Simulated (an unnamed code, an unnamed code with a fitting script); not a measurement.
**Volume and stiffness of BaHCl (P4/nmm) on a ladder of methods**

Do cheaper functionals agree with RPA on volume and stiffness of BaHCl (P4/nmm)?

Method: density functionals and EXX+RPA, plane waves, in the unnamed code.

## 1. The structure

It takes space group P4/nmm (No. 129, tetragonal). The conventional cell has a = 4.408 Å, b = 4.408 Å, c = 7.202 Å, α = 90.00°, β = 90.00°, γ = 90.00°. Nearest to Ba lie 4 H at 2.66 Å and 6 Cl at 3.22 to 3.98 Å. Nearest to H lie 4 Ba at 2.66 Å. Nearest to Cl lie 6 Ba at 3.22 to 3.98 Å and 4 H at 3.33 Å. Farther neighbours and most contacts between anions are not listed.

Geometry: measured (diffraction), cell scaled evenly, ions relaxed with r2SCAN. The runs that relaxed it are not among those shown. The program's search for lower electronic states was switched off, so nothing shows that the state found is the lowest. Spin-orbit coupling is left out unless a step names it.

## 2. Energy LDA

This step: DFT, LDA, plane waves, PAW.

The input, input.yaml:

```yaml
crystal:
  lattice:
    - [4.408, 0.0, 0.0]
    - [0.0, 4.408, 0.0]
    - [0.0, 0.0, 7.202]
  atoms:
    - { symbol: Ba, position: [0.0, 0.5, 0.2072424129] }
    - { symbol: Ba, position: [0.5, 0.0, 0.7927575871] }
    - { symbol: H, position: [0.0, 0.0, 0.0] }
    - { symbol: H, position: [0.5, 0.5, 0.0] }
    - { symbol: Cl, position: [0.0, 0.5, 0.6541690174] }
    - { symbol: Cl, position: [0.5, 0.0, 0.3458309826] }
kpoints:
  mp_grid: { grid: [6, 6, 4] }
hamiltonian:
  xc: lda
  pseudopotentials: { kind: paw, source: dft }
scf:
  occupations: { method: fixed }
  n_extra_bands: 6
  lower_state_search: "off"
  convergence: { dr2_threshold: 1.0e-09 }
output:
  eigenvalues: true
```

Launch:

```bash
dft run input.yaml --threads 16 --pin off --max-ram 64512MiB --backend cuda --events-out ev --progress --plain --runs-dir out --devices 1 --max-vram 78GiB
```

Numbers of over 12 decimals in the logs are rounded to 6 here.

Log:

```text
scf.n_extra_bands = 6 over 18 filled bands (N_el = 36.0): the run solves 24 bands
GPUs: using 1 of 1 available (devices: 1).
Engine: dft, aarch64-unknown-linux-gnu
Pseudopotentials: kind: paw
Pseudopotential: Ba, paw, valence charge 10, recommended cutoff 300 eV (normal), Ba.paw
Pseudopotential: H, paw, valence charge 1, recommended cutoff 800 eV (normal), H.paw
Pseudopotential: Cl, paw, valence charge 7, recommended cutoff 660 eV (normal), Cl.paw
Functional definition: SPW92
  exchange = slater_x
  correlation = pw_c
device memory: the entry about to start is reckoned to put 3.6 GiB on a device that reports 182.5 GiB free (of which the cap on the GPU budget leaves the run 78.0 GiB)
GPU FFT provider: cuFFT
GPU libraries: cuBLAS 13.8.1, cuFFT 12.4.0, cuSOLVER 12.3.2
GPU matrix products: emulated (plane waves: as basis.precision tells), large ones in fixed point in workspaces of 1.00 GiB
Crystal: 6 atoms, lattice volume = 139.938 Å³
Basis set: ecut = 800 eV, 7173 PW (Γ)
Bands: 24, of which v1, the nominal top of the filled ones, is band 18 counted from 1 (17 counted from 0)
Symmetry: 16 space group operations
Space group: P4/nmm (ITA 129), of the structure as read, at distance tolerance 5.2e-5 Å
k-points: 30 of 144
Non-local potential: Ba, projectors of the file, l = 0: 3, l = 1: 2, l = 2: 2, l = 3: 2
Non-local potential: H, projectors of the file, l = 0: 2, l = 1: 1, l = 2: 1
Non-local potential: Cl, projectors of the file, l = 0: 2, l = 1: 2, l = 2: 2, l = 3: 1
PAW form: soft (Blöchl's): semilocal exchange-correlation on the pseudo side does not see the compensation charge
PAW frozen core: Ba, regenerated for the run's functional, and the local potential with it (the file was generated under x = pbe(κ = 0.804, μ = 0.219515), c = pbe(β = 0.066725))
PAW frozen core: Cl, regenerated for the run's functional, and the local potential with it (the file was generated under x = pbe(κ = 0.804, μ = 0.219515), c = pbe(β = 0.066725))
PAW one-centre angular grid: Ba, 194 points (default); XC on 64 Gauss nodes
PAW one-centre angular grid: H, 110 points (default); XC on 64 Gauss nodes
PAW one-centre angular grid: Cl, 194 points (default); XC on 64 Gauss nodes
Initial density: superposition of atomic densities (chi_scale 0.1, normalization cell, long waves kept (reshape's long-wave potential 0.18 eV rms))
Initial wavefunctions: pseudopotential atomic-orbital guess
GPU buffer pool allocated for 145800 grid points (all kernels)
GPU transforms: local potential and band sums: pruned to the plane-wave sphere, on 45×45×72
Functional: x = slater, c = lda
SCF iter   1: F=—  HF=-13668.194824 eV  |F-HF|=—  |Δ(HF+E_count)|=         —  Δρ=9.35e-2  dr2=3.48e1  ethr=3.10e-3  ⟨swp⟩=6.0  Hψ=3860  notcnv=0  defer=101
preconditioner: auto → Resta (q_TF=auto, 2.176 Å⁻¹)  ε∞=3.7  [insulator: Δε(μ)=1.227 eV  Ē_g=10.803 eV  n_scr=20 (ndim 8)  ℏωp=17.8 eV  f_vac=0.002  ε∞_Penn≈3.7]
SCF iter   2: F=—  HF=-13660.534385 eV  |F-HF|=—  |Δ(HF+E_count)|=    7.66e0  Δρ=3.31e-2  dr2=1.85e0  ethr=3.10e-3  ⟨swp⟩=3.9  Hψ=1937  notcnv=0  defer=100
SCF iter   3: F=—  HF=-13659.883515 eV  |F-HF|=—  |Δ(HF+E_count)|=   6.51e-1  Δρ=1.45e-2  dr2=4.80e-1  ethr=3.10e-3  ⟨swp⟩=3.2  Hψ=1397  notcnv=0  defer=110
SCF iter   4: F=—  HF=-13659.696847 eV  |F-HF|=—  |Δ(HF+E_count)|=   1.87e-1  Δρ=3.39e-3  dr2=2.34e-2  ethr=1.33e-3  ⟨swp⟩=3.5  Hψ=1412  notcnv=0  defer=111
SCF iter   5: F=—  HF=-13659.694162 eV  |F-HF|=—  |Δ(HF+E_count)|=   2.68e-3  Δρ=7.66e-4  dr2=5.89e-4  ethr=6.50e-5  ⟨swp⟩=4.1  Hψ=1625  notcnv=0  defer=120
SCF iter   6: F=—  HF=-13659.694221 eV  |F-HF|=—  |Δ(HF+E_count)|=   5.89e-5  Δρ=1.47e-4  dr2=4.61e-5  ethr=1.64e-6  ⟨swp⟩=2.7  Hψ=1217  notcnv=0  defer=120
SCF iter   7: F=—  HF=-13659.694228 eV  |F-HF|=—  |Δ(HF+E_count)|=   6.76e-6  Δρ=2.51e-5  dr2=1.50e-6  ethr=1.28e-7  ⟨swp⟩=2.0  Hψ=892  notcnv=0  defer=119
SCF iter   8: F=—  HF=-13659.693826 eV  |F-HF|=—  |Δ(HF+E_count)|=   4.02e-4  Δρ=3.86e-6  dr2=2.02e-8  ethr=4.18e-9  ⟨swp⟩=2.1  Hψ=1066  notcnv=0  defer=114
SCF iter   9: F=—  HF=-13659.693826 eV  |F-HF|=—  |Δ(HF+E_count)|=   1.53e-8  Δρ=1.36e-6  dr2=1.31e-9  ethr=2.78e-12  ⟨swp⟩=14.3  Hψ=5296  notcnv=0
SCF iter  10: F=-13659.693826 eV  HF=-13659.693826 eV  |F-HF|=7.28e-12  |Δ(HF+E_count)|=   1.52e-9  Δρ=2.70e-7  dr2=6.29e-11  ethr=2.78e-12  ⟨swp⟩=3.0  Hψ=1594  notcnv=0
SCF 1 converged in 10 iterations: F = -13659.693826 eV  dr2 = 6.29e-11
[...]
SCF converged after 10 iterations
Free energy (F): -13659.693826 eV
Harris-Foulkes:  -13659.693826 eV  (|F-HF|=7.28e-12)
Internal energy: -13659.693826 eV  (E = F + TS)
E sigma→0 (E₀):  -13659.693826 eV
Fermi energy:    4.892941 eV
--- Per-component energies (eV) ---
  E_band       = -145.149063
  E_kinetic    = 778.304022
  E_local      = -1221.694231  (includes V_loc(G=0)·N_el)
  E_nonlocal   = 286.478920
  E_hartree    = 303.295623
  E_xc         = -1017.672944
  E_vxc        = -686.835592  (∫ρ·V_xc dr)
  E_paw        = -10874.388489  (= ΣΔE_a)
  E_vpaw       = 92.006714  (= ΣTr[D̂ρ^β])
  E_aug_tail   = -0.000050  (compensation charges beyond the density's cutoff)
  E_ewald      = -1914.961929
  E_core_change = 0.945252  (= ΣΔE_core)
  E_smearing   = -0.000000  (= −TS)
  E_closure    = 0.000000  (closes the sum)
  Σ components = -13659.693826   (vs F -13659.693826, Δ=0.00e0)
--- Band table (eV; the first three rows and the last of 30) ---
  k-point 0: bands = [... 14 lower, 3.0780, 3.0780, 3.9861, 4.4112, 8.5666, 9.0722, 9.6510, 9.6510, ... 2 higher]
  k-point 1: bands = [... 14 lower, 3.0909, 3.0909, 4.4265, 4.5102, 8.2333, 9.0159, 9.7654, 9.7654, ... 2 higher]
  k-point 2: bands = [... 14 lower, 3.1031, 3.1031, 4.4422, 4.8929, 8.0142, 8.8709, 9.9064, 9.9064, ... 2 higher]
  k-point 29: bands = [... 14 lower, 2.9927, 2.9927, 4.5662, 4.5662, 9.9099, 9.9099, 10.8112, 10.8112, ... 2 higher]
```

Run time: 1 s. Hardware: 1 × NVIDIA GB200 (shared by 2 runs) with 16 threads of Arm Neoverse V2, shared host; peak memory 0.95 GiB; 1.4 s of CPU time.

In the SCF lines HF is the Harris–Foulkes energy and dr2 the Hartree energy of the density residual, in eV; the loop may stop once dr2 is under the threshold and the program's other checks hold. Hψ counts applications of the Hamiltonian.

Total energy -13659.6938 eV.

## 3. Energy r2SCAN

The meta-GGA depends on the orbitals through the kinetic-energy density, which usually opens the gap somewhat.

This step: DFT, r2SCAN, plane waves, PAW.

input.yaml: that of step 2 with these lines changed.

```diff
@@ -15,3 +15,3 @@
 hamiltonian:
-  xc: lda
+  xc: r2scan
   pseudopotentials: { kind: paw, source: dft }
```

Log:

```text
[...]
GPUs: using 1 of 1 available (devices: 1).
[...]
GPU FFT provider: cuFFT
GPU libraries: cuBLAS 13.8.1, cuFFT 12.4.0, cuSOLVER 12.3.2
[...]
Crystal: 6 atoms, lattice volume = 139.938 Å³
Basis set: ecut = 1000 eV, 10049 PW (Γ), exchange–correlation on 288×288×432 points (64 copies of the dense FFT grid, shifted against one another)
[...]
--- Band table (eV; the first three rows and the last of 30) ---
  k-point 0: bands = [... 14 lower, 2.9478, 2.9478, 4.0740, 4.3910, 9.2019, 9.8095, 10.3058, 10.3058, ... 2 higher]
  k-point 1: bands = [... 14 lower, 2.9595, 2.9595, 4.4021, 4.5194, 8.8591, 9.8450, 10.4201, 10.4201, ... 2 higher]
  k-point 2: bands = [... 14 lower, 2.9706, 2.9706, 4.4133, 4.8511, 8.6398, 9.7909, 10.5594, 10.5594, ... 2 higher]
  k-point 29: bands = [... 14 lower, 2.8712, 2.8712, 4.5218, 4.5218, 10.6687, 10.6687, 11.5145, 11.5145, ... 2 higher]
[key lines of the parts left out:]
SCF converged after 10 iterations
Free energy (F): -14108.803575 eV
Fermi energy:    4.851079 eV
```

It took 1.6 s on 1 × NVIDIA GB200 (shared by 2 runs) with 16 threads; peak memory 1.3 GiB.

Total energy -14108.8036 eV.

## 4. Energy r2SCAN+rVV10

This step: DFT, r2SCAN with rVV10, plane waves, PAW.

input.yaml: that of step 3 with these lines changed.

```diff
@@ -17,2 +17,3 @@
   pseudopotentials: { kind: paw, source: dft }
+  dispersion: rvv10
 scf:
```

Log:

```text
[...]
GPUs: using 1 of 1 available (devices: 1).
[...]
GPU FFT provider: cuFFT
GPU libraries: cuBLAS 13.8.1, cuFFT 12.4.0, cuSOLVER 12.3.2
[...]
Crystal: 6 atoms, lattice volume = 139.938 Å³
Basis set: ecut = 1000 eV, 10049 PW (Γ), exchange–correlation on 288×288×432 points (64 copies of the dense FFT grid, shifted against one another)
[...]
--- Band table (eV; the first three rows and the last of 30) ---
  k-point 0: bands = [... 14 lower, 2.9337, 2.9337, 4.0465, 4.3696, 9.1441, 9.7570, 10.2286, 10.2612, ... 2 higher]
  k-point 1: bands = [... 14 lower, 2.9455, 2.9455, 4.3813, 4.5000, 8.7904, 9.7761, 10.3772, 10.3772, ... 2 higher]
  k-point 2: bands = [... 14 lower, 2.9568, 2.9568, 4.3931, 4.8370, 8.5666, 9.7057, 10.5189, 10.5189, ... 2 higher]
  k-point 29: bands = [... 14 lower, 2.8554, 2.8554, 4.5045, 4.5045, 10.6188, 10.6188, 11.4516, 11.4516, ... 2 higher]
[key lines of the parts left out:]
SCF converged after 10 iterations
Free energy (F): -14103.154091 eV
Fermi energy:    4.837042 eV
```

Elapsed: 3 s, on 1 × NVIDIA GB200 (shared by 2 runs) with 16 threads; peak memory 1.3 GiB.

Total energy -14103.1541 eV.

## 5. Energy r2SCAN-D4

This step: DFT, r2SCAN with D4 dispersion, plane waves, PAW.

input.yaml: that of step 4 with these lines changed.

```diff
@@ -17,3 +17,3 @@
   pseudopotentials: { kind: paw, source: dft }
-  dispersion: rvv10
+  dispersion: d4
 scf:
```

Log:

```text
[...]
GPUs: using 1 of 1 available (devices: 1).
[...]
GPU FFT provider: cuFFT
GPU libraries: cuBLAS 13.8.1, cuFFT 12.4.0, cuSOLVER 12.3.2
[...]
Crystal: 6 atoms, lattice volume = 139.938 Å³
Basis set: ecut = 1000 eV, 10049 PW (Γ), exchange–correlation on 288×288×432 points (64 copies of the dense FFT grid, shifted against one another)
[...]
--- Band table (eV; the first three rows and the last of 30) ---
  k-point 0: bands = [... 14 lower, 2.9478, 2.9478, 4.0740, 4.3910, 9.2019, 9.8095, 10.3058, 10.3058, ... 2 higher]
  k-point 1: bands = [... 14 lower, 2.9595, 2.9595, 4.4021, 4.5194, 8.8591, 9.8450, 10.4201, 10.4201, ... 2 higher]
  k-point 2: bands = [... 14 lower, 2.9706, 2.9706, 4.4133, 4.8511, 8.6398, 9.7909, 10.5594, 10.5594, ... 2 higher]
  k-point 29: bands = [... 14 lower, 2.8712, 2.8712, 4.5218, 4.5218, 10.6687, 10.6687, 11.5145, 11.5145, ... 2 higher]
[key lines of the parts left out:]
SCF converged after 10 iterations
Free energy (F): -14109.198272 eV
Fermi energy:    4.851079 eV
```

It took 3.1 s on 1 × NVIDIA GB200 (shared by 2 runs) with 16 threads; peak memory 1.3 GiB.

Total energy -14109.1983 eV.

## 6. Energy HSE06

HSE06 mixes in a quarter of exact exchange at short range. Exchange couples all pairs of k points, which makes a full band path dear, so levels are read on the mesh and at chosen points.

This step: DFT, HSE06, plane waves, PAW.

input.yaml: that of step 5 with these lines changed.

```diff
@@ -13,7 +13,6 @@
 kpoints:
-  mp_grid: { grid: [6, 6, 4] }
+  mp_grid: { grid: [3, 3, 2] }
 hamiltonian:
-  xc: r2scan
+  xc: hse06
   pseudopotentials: { kind: paw, source: dft }
-  dispersion: d4
 scf:
```

Log:

```text
[...]
GPUs: using 1 of 1 available (devices: 1).
[...]
davidson cushion auto → on  (no smearing: the cushion is to keep the highest requested band from converging to the state above it; pin scf.eigensolver.cushion to override)
[...]
Crystal: 6 atoms, lattice volume = 139.938 Å³
Basis set: ecut = 800 eV, 7173 PW (Γ)
Bands: 24, of which v1, the nominal top of the filled ones, is band 18 counted from 1 (17 counted from 0)
[...]
Fermi energy:    4.326091 eV
[...]
--- Band table (eV; the first three rows and the last of 6) ---
  k-point 0: bands = [... 14 lower, 2.3741, 2.3741, 3.4670, 3.9286, 9.4086, 9.9615, 10.4947, 10.4947, ... 2 higher]
  k-point 1: bands = [... 14 lower, 2.3979, 2.3979, 3.9476, 4.3261, 8.8446, 9.8329, 10.7605, 10.7605, ... 2 higher]
  k-point 2: bands = [... 14 lower, 1.9745, 2.2904, 4.0001, 4.0090, 9.9985, 10.2604, 10.4263, 10.4361, ... 2 higher]
  k-point 5: bands = [... 14 lower, 1.9884, 2.2964, 4.0391, 4.0716, 10.8757, 11.0554, 11.1714, 11.7432, ... 2 higher]
[key lines of the parts left out:]
Free energy (F): -14080.678832 eV
```

Elapsed: 3.3 s, on 1 × NVIDIA GB200 (shared by 2 runs) with 16 threads; peak memory 1.2 GiB; 6.4 s of CPU time.

Total energy -14080.6788 eV.

## 7. Energy HSE06-D3(BJ)

This step: DFT, HSE06 with D3(BJ) dispersion, plane waves, PAW.

input.yaml: that of step 6 with these lines changed.

```diff
@@ -17,2 +17,3 @@
   pseudopotentials: { kind: paw, source: dft }
+  dispersion: d3bj
 scf:
```

Log:

```text
[...]
GPUs: using 1 of 1 available (devices: 1).
[...]
Crystal: 6 atoms, lattice volume = 139.938 Å³
Basis set: ecut = 800 eV, 7173 PW (Γ)
Bands: 24, of which v1, the nominal top of the filled ones, is band 18 counted from 1 (17 counted from 0)
Symmetry: 16 space group operations
[...]
k-points: 6 of 18
[...]
Fermi energy:    4.326091 eV
[...]
--- Band table (eV; the first three rows and the last of 6) ---
  k-point 0: bands = [... 14 lower, 2.3741, 2.3741, 3.4670, 3.9286, 9.4086, 9.9615, 10.4947, 10.4947, ... 2 higher]
  k-point 1: bands = [... 14 lower, 2.3979, 2.3979, 3.9476, 4.3261, 8.8446, 9.8329, 10.7605, 10.7605, ... 2 higher]
  k-point 2: bands = [... 14 lower, 1.9745, 2.2904, 4.0001, 4.0090, 9.9985, 10.2604, 10.4263, 10.4361, ... 2 higher]
  k-point 5: bands = [... 14 lower, 1.9884, 2.2964, 4.0391, 4.0716, 10.8757, 11.0554, 11.1714, 11.7432, ... 2 higher]
[key lines of the parts left out:]
Free energy (F): -14082.250713 eV
```

Run time: 3.4 s. Hardware: 1 × NVIDIA GB200 (shared by 2 runs) with 16 threads; peak memory 1.3 GiB; 7 s of CPU time.

Total energy -14082.2507 eV.

## 8. Energy RPA

The RPA correlation energy is summed at several response cutoffs, since it converges slowly from above.

This step: EXX+RPA on LDA, plane waves, norm-conserving pseudopotentials.

input.yaml, the sections that differ from step 7:

```yaml
hamiltonian:
  xc: lda
  pseudopotentials: { kind: nc, xc_functional: pbe }
scf:
  occupations: { method: fixed }
  lower_state_search: "off"
  convergence: { dr2_threshold: 1.0e-09 }
output:
  rpa_energy:
    ecut_chi_ladder: [180, 210, 240, 270, 300]
    long_wavelength: optical_limit
    n_empty_bands: 583
basis:
  ecutwfc: 979.609905
  xc_grid: 3
# crystal, kpoints: as in step 7
```

Log:

```text
GPUs: using 1 of 1 available (devices: 1).
[...]
GPU FFT provider: cuFFT
GPU libraries: cuBLAS 13.8.1, cuFFT 12.4.0, cuSOLVER 12.3.2
[...]
Crystal: 6 atoms, lattice volume = 139.938 Å³
Basis set: ecut = 979.609905 eV, 9797 PW (Γ), exchange–correlation on 135×135×225 points (27 copies of the dense FFT grid, shifted against one another)
Bands: 24, of which v1, the nominal top of the filled ones, is band 18 counted from 1 (17 counted from 0)
Symmetry: 16 space group operations
[...]
k-points: 6 of 18
[...]
GPU buffer pool allocated for 151875 grid points (all kernels)
[...]
SCF iter   1: F=—  HF=-2458.242110 eV  |F-HF|=—  |Δ(HF+E_count)|=         —  Δρ=8.46e-2  dr2=3.54e1  ethr=3.10e-3  ⟨swp⟩=7.7  Hψ=927  notcnv=0  defer=24
[...]
SCF iter  10: F=-2449.871394 eV  HF=-2449.871394 eV  |F-HF|=5.64e-11  |Δ(HF+E_count)|=  6.37e-12  Δρ=2.90e-7  dr2=1.24e-10  ethr=2.78e-12  ⟨swp⟩=20.0  Hψ=1230  notcnv=0
SCF 1 converged in 10 iterations: F = -2449.871394 eV  dr2 = 1.24e-10
[...]
NSCF: frozen V_eff on 6 k-points
[...]
EXX+RPA screening: q 1/6 (q-point 3)
EXX+RPA screening: q 1/6 (q-point 4)
EXX+RPA screening: q 3/6 (q-point 5)
EXX+RPA screening: q 3/6 (q-point 6)
EXX+RPA screening: q 5/6 (q-point 2)
EXX+RPA screening: q 5/6 (q-point 1)
[...]
SCF converged after 10 iterations
Free energy (F): -2449.871394 eV
[...]
Internal energy: -2449.871394 eV  (E = F + TS)
E sigma→0 (E₀):  -2449.871394 eV
Fermi energy:    4.941339 eV
[...]
--- Band table (eV; the first three rows and the last of 6) ---
  k-point 0: bands = [... 14 lower, 3.1142, 3.1142, 4.0250, 4.4140, 8.5600, 9.0759, 9.6550, 9.6550, ... 2 higher]
  k-point 1: bands = [... 14 lower, 3.1399, 3.1399, 4.4454, 4.9413, 8.0091, 8.9007, 9.9076, 9.9076, ... 2 higher]
  k-point 2: bands = [... 14 lower, 2.7078, 3.0320, 4.5569, 4.5976, 9.1350, 9.3999, 9.5107, 9.5578, ... 2 higher]
  k-point 5: bands = [... 14 lower, 2.7113, 3.0378, 4.6183, 4.6674, 10.0137, 10.1465, 10.2315, 10.8010, ... 2 higher]
--- EXX+RPA: 3×3×2 mesh (6 irreducible q, 60/108 k–q pairs), 601 bands' worth read of 606 solved (the sum completed by the states above those read; Γ's head and wings end at those read), 18 occupied, 12 to 13 frequency nodes, the response taken to reach 801.3 eV, pair-density box ratio 4, q→0 included in E_x (Coulomb truncated on the Wigner–Seitz cell) and E_c (k·p head, wings) ---
  smallest occupied→empty transition 3.068e0 eV, smallest direct gap 3.068e0 eV
  indirect gap at most 3.068e0 eV, over 6 k-points of the mesh
  bands read: the sum over 601 bands ends inside a degenerate multiplet in 1 slot, whose members it reads at an even weight; the widest, k=1: bands 601 to 602 (counted from 1) at 1/2 each
  E_x                     =      -348.432847 eV
  E_xc[n_v+n_c], E_xc[n_v] =      -614.416741, -375.189169 eV (parent functional, the pass's orbitals; any nonlocal part keeps n_c)
  E_c ladder  E_cut^χ (eV)   ⟨N_G⟩      E_cut^sphere (eV)      E_c (eV)
                  180.00      767.5            180.02        -49.895891
                  210.00      964.2            209.59        -51.081443
                  240.00     1182.3            240.11        -51.925082
                  270.00     1409.9            270.02        -52.513951
                  300.00     1654.9            300.46        -52.954358
  E_c(E_cut→∞)            =       -55.619643 ± 0.025193 eV  (E_cut^-3/2 fit over 5 rungs)
  S(q), 5 of 5 wave vectors   |q| (1/Å)       S_0(q)   S_0 (bands read)   S_RPA(q)   (top rung; structure_factors; the frequency nodes sum S_0 to within 3.9e-7)
    ( 0.0000,  0.0000,  0.5000)    0.43621     0.054764           0.054675   0.028803
    ( 0.0000,  0.3333,  0.0000)    0.47514     0.064505           0.064400   0.034232
    ( 0.0000,  0.3333,  0.5000)    0.64501     0.110056           0.109859   0.061341
    ( 0.3333,  0.3333,  0.0000)    0.67194     0.118472           0.118259   0.065959
    ( 0.3333,  0.3333,  0.5000)    0.80112     0.157754           0.157449   0.091754
  core–valence xc dropped  : E_EXX =     -2183.887500 eV   E_EXX+RPA =     -2239.507143 eV
  core–valence xc semilocal: E_EXX =     -2423.115072 eV   E_EXX+RPA =     -2478.734715 eV
```

Run time: 57 s. Hardware: 1 × NVIDIA GB200 (shared by 2 runs) with 16 threads; peak memory 4.4 GiB; 14 min of CPU time.

This step gave:

| Property | Result |
| --- | --- |
| exact exchange energy | -348.4328 eV |
| RPA correlation energy | -55.6196 eV |

Extrapolated from these cutoffs, the correlation energy is -9.27 eV per atom (fit error 0.00); such a limit moves with the range of cutoffs.

RPA ladder, by row:

| response cutoff (eV) | mean plane waves | sphere-equivalent cutoff (eV) | correlation energy (eV) |
| --- | --- | --- | --- |
| 180 | 767.5 | 180 | -49.9 |
| 210 | 964.2 | 209.6 | -51.08 |
| 240 | 1182 | 240.1 | -51.93 |
| 270 | 1410 | 270 | -52.51 |
| 300 | 1655 | 300.5 | -52.95 |

(Continued in part 2 of 2.)

[Paths, hosts, dates, memory and timing lines, banners, echoed tables and standing remarks are left out of the program output.]

[Logs are printed without paths, hosts, clocks, repeated set-up lines and the standing remarks that a program may print on its own settings, such as how far it seeks lower states.]

[Runs of the session that timed out or met a known fault of the program may be left out.]

[Hosts, paths, dates, database ids (printed as entryN), source tags and the programs' standing remarks are cut or masked in the printed files.]
